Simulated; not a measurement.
Entries from a set of simulations; values are calculated unless marked as measured.

### The energy per atom of BaSnF6 (R-3)

Symmetry: R-3, No. 148, trigonal system. The conventional cell has a = 7.414 Å, b = 7.414 Å, c = 7.362 Å, α = 90.00°, β = 90.00°, γ = 120.00°. Ba has 12 F at 2.79 to 2.90 Å nearest. Nearest to Sn lie 6 F at 1.98 Å. Nearest to F lie 1 Sn at 1.98 Å and 2 Ba at 2.79 to 2.90 Å. Farther neighbours and most contacts between anions are not listed.

| Item | Value |
| --- | --- |
| method | plane-wave PAW DFT, PBEsol; relaxation of a reference phase for chemical potentials; PAW set soft_1 |
| program | unnamed code |
| settings | cutoff 420 eV, 6×6×6 k-mesh, smearing width 0.01 eV, PAW set soft 1 |
| cost | 1 run, 21 s in all on 4 threads of Arm Neoverse V1, shared host (the runs of this entry) |
| formation energy from Ba (bcc), Sn (alpha-Sn (diamond)) and F (F2 molecule) | -3.094 eV/atom |
| volume per atom, start and end | 14.64 and 14.60 Å³ |
| cell vectors at the end, lengths | 4.934, 4.934, 4.934 Å |

The cell shrank by 0.3 % in volume. First to last step the energy falls by 0.011 eV, across changes of basis; the largest move, 0.06 Å, is that of F3 and 5 other atoms alike.

[Hosts, paths, dates, database ids (printed as entryN), source tags and the programs' standing remarks are cut or masked in the printed files.]
